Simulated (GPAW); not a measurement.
# BaZrO3 (Pm-3m): dielectric function

Wanted: the dielectric function of BaZrO3 (Pm-3m), with cost.

Method: PBE and many-body steps on it, plane waves, in GPAW 26.7.0.

## Step 1: The starting structure

Symmetry: Pm-3m, No. 221, cubic system. The conventional cell has a = 4.191 Å, b = 4.191 Å, c = 4.191 Å, α = 90.00°, β = 90.00°, γ = 90.00°. Ba has 12 O at 2.96 Å nearest. Nearest to Zr lie 6 O at 2.10 Å. Nearest to O lie 2 Zr at 2.10 Å and 4 Ba at 2.96 Å. Farther neighbours and most contacts between anions are not listed.

As a file:

```
Ba Zr O
1.0
     4.19134    0.00000    0.00000
     0.00000    4.19134    0.00000
     0.00000    0.00000    4.19134
Ba Zr O
1 1 3
Direct
  0.00000 0.00000 0.00000
  0.50000 0.50000 0.50000
  0.00000 0.50000 0.50000
  0.50000 0.00000 0.50000
  0.50000 0.50000 0.00000
```

The cell and positions come from the Crystallography Open Database and are kept as given unless a step says otherwise. Spin-orbit coupling is left out unless a step names it.

## Step 2: Empty states on the mesh, 8×8×8 mesh, 97 bands

This step: GPAW 26.7.0; DFT, PBE, plane waves, PAW.

The sums over transitions need many empty states on a uniform mesh; this step solves for them.

run.py reads:

```python
import json
import numpy as np
from gpaw.mpi import world
from gpaw import GPAW

calc = GPAW('gs.gpw').fixed_density(kpts={'size': (8, 8, 8), 'gamma': True},
    nbands=113,
    convergence={'bands': 97},
    txt='nscf.txt')
calc.write('full.gpw', mode='all')
res = {}
kpts = calc.get_ibz_k_points()
res['kpts'] = kpts
res['eigenvalues'] = [calc.get_eigenvalues(kpt=k) for k in range(len(kpts))]
res['n_electrons'] = calc.get_number_of_electrons()

if world.rank == 0:
    with open('result.json', 'w') as f:
        json.dump(res, f, default=lambda x: x.tolist())
```

The run is started by

```console
mpirun -n 8 gpaw python run.py
```

Numbers of over 12 decimals in the logs are rounded to 6 here.

Output:

```text
Diagonalizing LCAO Hamiltonian
Converting LCAO to pw mode
convergence criteria:
- Maximum integral of absolute [eigenst]ate change: 4e-08 eV^2 / valence electron
maximum number of iterations: 100

SCF iterations
|iter     |     time |      energy | eigst |  dens |
|iter:   1|  |             | +3.92 |       |
|iter:   2|  |             | +2.64 |       |
|iter:   3|  |             | +1.49 |       |
[...]
|iter:  13|  |             | -6.74 |       |
|iter:  14|  |             | -7.17 |       |
|iter:  15|  |             | -7.56c|       |
SCF steps: 15
  __  _  _
 | _ |_)|_||  |
 |__||  | ||/\| - 26.7.0

Input parameters:
  mode=PW(ecut=600.0),
  convergence={'bands': 97},
  gpts=array([24, 24, 24]),
  kpts=MonkhorstPack(size=(8, 8, 8), gamma=True),
  maxiter=100,
  nbands=113,
  occupations=Occupations(name='fermi-dirac', width=0.001, fixmagmom=False),
  parallel={},
  xc=XC(name='PBE')
# Writing to full.gpw (mode='all')
  [... matrices ...]

timing:  # [seconds]
  Total: 0.139  # ━━━━━━━━━━━━━━━━━━━━━━━━━━━━━━━━━━━━━━━━━━━━━━━━━━━━━━━━━━━
```

The job ended after 41 s (8 MPI ranks of Arm Neoverse V1, shared host; peak memory 1.6 GiB; 5.5 min of CPU time).

Numbers from this step:

| Item | Value |
| --- | --- |
| gap | 3.200 eV |
| k of the valence top | 0.5, 0.5, 0.5 |
| k of the conduction bottom | 0, 0, 0 |
| least direct gap | 3.420 eV |
| k points computed | 35 |
| lowest point of the top converged band, above the valence top | 51.0930 eV |

On this mesh the gap is 3.200 eV.

## Step 3: ALDA response

The response function is computed on a frequency grid, with local fields up to the given cutoff.

This step: linear response, ALDA, on PBE, plane waves, PAW.

run.py reads:

```python
import json
import numpy as np
from gpaw.mpi import world
from gpaw.response.df import DielectricFunction

df = DielectricFunction('full.gpw',
    ecut=50,
    nbands=97,
    eta=0.2,
    frequencies={'type': 'nonlinear', 'domega0': 0.05, 'omega2': 10.0},
    intraband=False,
    txt='df.txt')
res = {'optical': {}, 'eels': []}
for d in 'x':
    y0, y = df.get_dielectric_function(direction=d, xc='ALDA', filename=None)
    res['optical'][d] = [y0.real, y0.imag, y.real, y.imag]
res['w'] = df.get_frequencies()
for q_c in [[0.5, 0, 0]]:
    res['eels'].append(df.get_eels_spectrum(q_c=q_c, xc='ALDA', filename=None))

if world.rank == 0:
    with open('result.json', 'w') as f:
        json.dump(res, f, default=lambda x: x.tolist())
```

The run is started by

```console
mpirun -n 8 gpaw python run.py
```

Output:

```text
Using integrator: PointIntegrator
NonLinearFrequencyDescriptor(from 0.000 to 102.780 eV, 392 points)
Nonperiodic BCs:  [False False False]
Using integrator: PointIntegrator
NonLinearFrequencyDescriptor(from 0.000 to 102.780 eV, 392 points)
Nonperiodic BCs:  [False False False]

Calculating chi0 body with:
    Ground state adapter containing:
    Number of spins: 1
    Number of kpoints: 512
    Number of irreducible kpoints: 35
    Number of completely occupied states: 20
    Number of partially occupied states: 20
    Occupied states memory: 4.21875 M / cpu

    Linear response parametrization:
    q_c: [0.0, 0.0, 0.0]
    Number of frequency points: 392
    Planewave cutoff: 50.0
    Number of bands: 97
    Number of planewaves: 57
    Broadening (eta): 0.2
    comm.size: 8
    kncomm.size: 8
    blockcomm.size: 1

    Memory estimate of potentially large arrays:
        chi0_wGG: 19.433716 M / cpu
Integrating chi0 body.

Symmetries of q_c:
    Direct symmetries (Uq -> q): 48
    Indirect symmetries (TUq -> q): 0
In total 48 allowed symmetries.

  [... matrices ...]
35 groups of equivalent kpoints. 93.1640625% reduction.

Integral kind: spectral function

Calculating chi0 optical extensions with:
    Ground state adapter containing:
    Number of spins: 1
    Number of kpoints: 512
    Number of irreducible kpoints: 35
    Number of completely occupied states: 20
    Number of partially occupied states: 20
    Occupied states memory: 4.21875 M / cpu

    Linear response parametrization:
    Number of frequency points: 392
    Planewave cutoff: 50.0
    Number of bands: 97
    Number of planewaves: 57
    Broadening (eta): 0.2
Integrating chi0 head and wings.

Symmetries of q_c:
    Direct symmetries (Uq -> q): 48
    Indirect symmetries (TUq -> q): 0
In total 48 allowed symmetries.

  [... matrices ...]
35 groups of equivalent kpoints. 93.1640625% reduction.

Integral kind: spectral function wings

Calculating ALDA kernel
Calculating f(G)
    Calculating PAW corrections

    RSHE of atom 0
      (l,m)   max weight  avg weight  included
      (0,0)   1.00000000  0.99999879  yes
      (1,-1)  0.00000000  0.00000000  yes
      (1,0)   0.00000000  0.00000000  yes
      (1,1)   0.00000000  0.00000000  yes
      (2,-2)  0.00000000  0.00000000  yes
      (2,-1)  0.00000000  0.00000000  yes
[...]
In total: 1.000000 of the surface norm square is covered on average
      In total: 1.000000 of the surface norm square could be covered on average

    RSHE of atom 1
      (l,m)   max weight  avg weight  included
[...]
In total: 0.999978 of the surface norm square is covered on average
      In total: 0.999978 of the surface norm square could be covered on average

    RSHE of atom 2
      (l,m)   max weight  avg weight  included
[...]
[... further lines of this kind ...]
      In total: 1.000000 of the surface norm square is covered on average
      In total: 1.000000 of the surface norm square could be covered on average

    RSHE of atom 3
      (l,m)   max weight  avg weight  included
[...]
(4,-3)  0.00000000  0.00000000  yes
      (4,-2)  0.00000000  0.00000000  yes
      (4,-1)  0.00000000  0.00000000  yes
      In total: 1.000000 of the surface norm square is covered on average
      In total: 1.000000 of the surface norm square could be covered on average

    RSHE of atom 4
      (l,m)   max weight  avg weight  included
[... further lines of this kind ...]
      In total: 1.000000 of the surface norm square is covered on average
      In total: 1.000000 of the surface norm square could be covered on average

  [... matrices ...]

Calculating chi0 body with:
    Ground state adapter containing:
    Number of spins: 1
    Number of kpoints: 512
    Number of irreducible kpoints: 35
    Number of completely occupied states: 20
    Number of partially occupied states: 20
    Occupied states memory: 4.21875 M / cpu

    Linear response parametrization:
    q_c: [0.5, 0.0, 0.0]
    Number of frequency points: 392
    Planewave cutoff: 50.0
    Number of bands: 97
    Number of planewaves: 60
    Broadening (eta): 0.2
    comm.size: 8
    kncomm.size: 8
    blockcomm.size: 1

    Memory estimate of potentially large arrays:
        chi0_wGG: 21.533203125 M / cpu
Integrating chi0 body.

Symmetries of q_c:
    Direct symmetries (Uq -> q): 16
    Indirect symmetries (TUq -> q): 0
In total 16 allowed symmetries.

  [... matrices ...]
75 groups of equivalent kpoints. 85.3515625% reduction.

Integral kind: spectral function

Calculating ALDA kernel
Calculating f(G)
    Calculating PAW corrections

    RSHE of atom 0
      (l,m)   max weight  avg weight  included
      In total: 1.000000 of the surface norm square is covered on average
      In total: 1.000000 of the surface norm square could be covered on average

    RSHE of atom 1
      (l,m)   max weight  avg weight  included
      In total: 0.999978 of the surface norm square is covered on average
      In total: 0.999978 of the surface norm square could be covered on average

    RSHE of atom 2
      (l,m)   max weight  avg weight  included
      In total: 1.000000 of the surface norm square is covered on average
      In total: 1.000000 of the surface norm square could be covered on average

    RSHE of atom 3
      (l,m)   max weight  avg weight  included
      In total: 1.000000 of the surface norm square is covered on average
      In total: 1.000000 of the surface norm square could be covered on average

    RSHE of atom 4
      (l,m)   max weight  avg weight  included
      In total: 1.000000 of the surface norm square is covered on average
      In total: 1.000000 of the surface norm square could be covered on average
```

Wall time 17 s (8 MPI ranks); peak memory 3 GiB; 2.2 min of CPU time.

This step gave:

- ε at zero frequency: 4.682
- the same without local fields: 4.849

The static value is 4.68.

The ε₂ has structure finer than the step of the table below, so its rows give means over 1 eV, whole bins alone (the curve runs from 0 to 39.8 eV). Peaks (eV: height): xx, no local fields 6.2: 6.55, 7.8: 5.75, 9.4: 5.63, 18.4: 3.32, 30.8: 1.18; xx, local fields 6.2: 6.74, 7.8: 5.64, 9.4: 5.41, 20.8: 3.22.

ALDA, broadening 0.2 eV. ε₂ against photon energy; means over each step:

| photon energy (eV) | xx, no local fields | xx, local fields |
| --- | --- | --- |
| 1 | 0.0306 | 0.0295 |
| 2 | 0.0764 | 0.0734 |
| 3 | 0.221 | 0.209 |
| 4 | 1.15 | 1.06 |
| 5 | 3.27 | 3.08 |
| 6 | 5.58 | 5.68 |
| 7 | 4.04 | 4.26 |
| 8 | 5.07 | 4.94 |
| 9 | 5.09 | 4.86 |
| 10 | 4.77 | 4.64 |
| 11 | 2.29 | 2.24 |
| 12 | 1.32 | 1.30 |
| 13 | 1.13 | 1.10 |
| 14 | 1.39 | 1.28 |
| 15 | 1.40 | 1.11 |
| 16 | 2.07 | 1.32 |
| 17 | 2.83 | 1.58 |
| 18 | 3.25 | 1.48 |
| 19 | 3.02 | 1.39 |
| 20 | 1.63 | 1.98 |
| 21 | 1.17 | 2.81 |
| 22 | 0.856 | 1.79 |
| 23 | 0.604 | 0.878 |
| 24 | 0.611 | 0.821 |
| 25 | 0.495 | 0.643 |
| 26 | 0.428 | 0.492 |
| 27 | 0.417 | 0.542 |
| 28 | 0.405 | 0.437 |
| 29 | 0.696 | 0.454 |
| 30 | 0.935 | 0.428 |
| 31 | 1.06 | 0.467 |
| 32 | 0.697 | 0.477 |
| 33 | 0.746 | 0.519 |
| 34 | 0.684 | 0.584 |
| 35 | 0.499 | 0.510 |
| 36 | 0.391 | 0.448 |
| 37 | 0.313 | 0.416 |
| 38 | 0.215 | 0.394 |
| 39 | 0.206 | 0.330 |

Optical limit, local fields. Loss function, xx against energy loss; read off at these points:

| energy loss (eV) | loss function, xx |
| --- | --- |
| 0.0 | 0 |
| 1.0 | 0.00128 |
| 2.0 | 0.00285 |
| 3.0 | 0.00576 |
| 4.0 | 0.0200 |
| 5.0 | 0.0559 |
| 6.0 | 0.0847 |
| 7.0 | 0.187 |
| 8.0 | 0.158 |
| 9.0 | 0.171 |
| 10.0 | 0.207 |
| 11.0 | 0.391 |
| 12.0 | 0.777 |
| 12.6 | 0.880 |
| 13.0 | 0.609 |
| 14.0 | 0.526 |
| 15.0 | 0.497 |
| 16.0 | 0.389 |
| 17.0 | 0.385 |
| 18.0 | 0.454 |
| 19.0 | 0.404 |
| 20.0 | 0.307 |
| 21.0 | 0.316 |
| 22.0 | 0.495 |
| 23.0 | 1.10 |
| 23.4 | 1.29 |
| 24.0 | 1.18 |
| 25.0 | 1.65 |
| 25.6 | 1.74 |
| 26.0 | 1.54 |
| 27.0 | 1.36 |
| 28.0 | 1.13 |
| 29.0 | 0.950 |
| 30.0 | 0.791 |
| 31.0 | 0.695 |
| 32.0 | 0.753 |
| 33.0 | 0.674 |
| 34.0 | 0.779 |
| 34.8 | 0.988 |
| 35.0 | 0.957 |
| 36.0 | 0.875 |
| 37.0 | 0.870 |
| 38.0 | 0.883 |
| 39.0 | 0.771 |

The -Im 1/eps(q), q = 0.750 1/A has structure finer than the step of the table below, so its rows give means over 2 eV, whole bins alone (the curve runs from 0 to 39.8 eV). Peaks (eV: height): 25.0: 1.25, 27.4: 1.09.

ALDA, local fields; q along the first reciprocal vector. The -Im 1/eps(q), q = 0.750 1/A by energy loss; means over each step:

| energy loss (eV) | -Im 1/eps(q), q = 0.750 1/A |
| --- | --- |
| 2 | 0.00234 |
| 4 | 0.0131 |
| 6 | 0.0923 |
| 8 | 0.172 |
| 10 | 0.246 |
| 12 | 0.349 |
| 14 | 0.391 |
| 16 | 0.353 |
| 18 | 0.398 |
| 20 | 0.365 |
| 22 | 0.623 |
| 24 | 0.955 |
| 26 | 1.10 |
| 28 | 1.00 |
| 30 | 0.817 |
| 32 | 0.744 |
| 34 | 0.730 |
| 36 | 0.816 |
| 38 | 0.800 |

## Step 4: The runs together

Times are wall times on 8 MPI ranks of Arm Neoverse V1, shared host, good to a factor of about two.

| run | ε(0) | without local fields | time |
| --- | --- | --- | --- |
| ALDA response | 4.68 | 4.85 | 17 s |

## Step 5: What came out

- ALDA response: ε(0) 4.68

In the optical limit the electronic ε(0) is 4.68, against 4.85 without local fields. ε(0) converges slowly with a Γ-centred mesh, and this one is not shown settled. Unless a shift is named, the levels are those of the density functional, and only a kernel with a long-range part can bind an exciton.

[Paths, hosts, dates, memory and timing lines, banners, echoed tables and standing remarks are left out of the program output.]

[Logs are printed without paths, hosts, clocks, repeated set-up lines and the standing remarks that a program may print on its own settings, such as how far it seeks lower states.]

[Runs of the session that timed out or met a known fault of the program may be left out.]

[Hosts, paths, dates, database ids (printed as entryN), source tags and the programs' standing remarks are cut or masked in the printed files.]
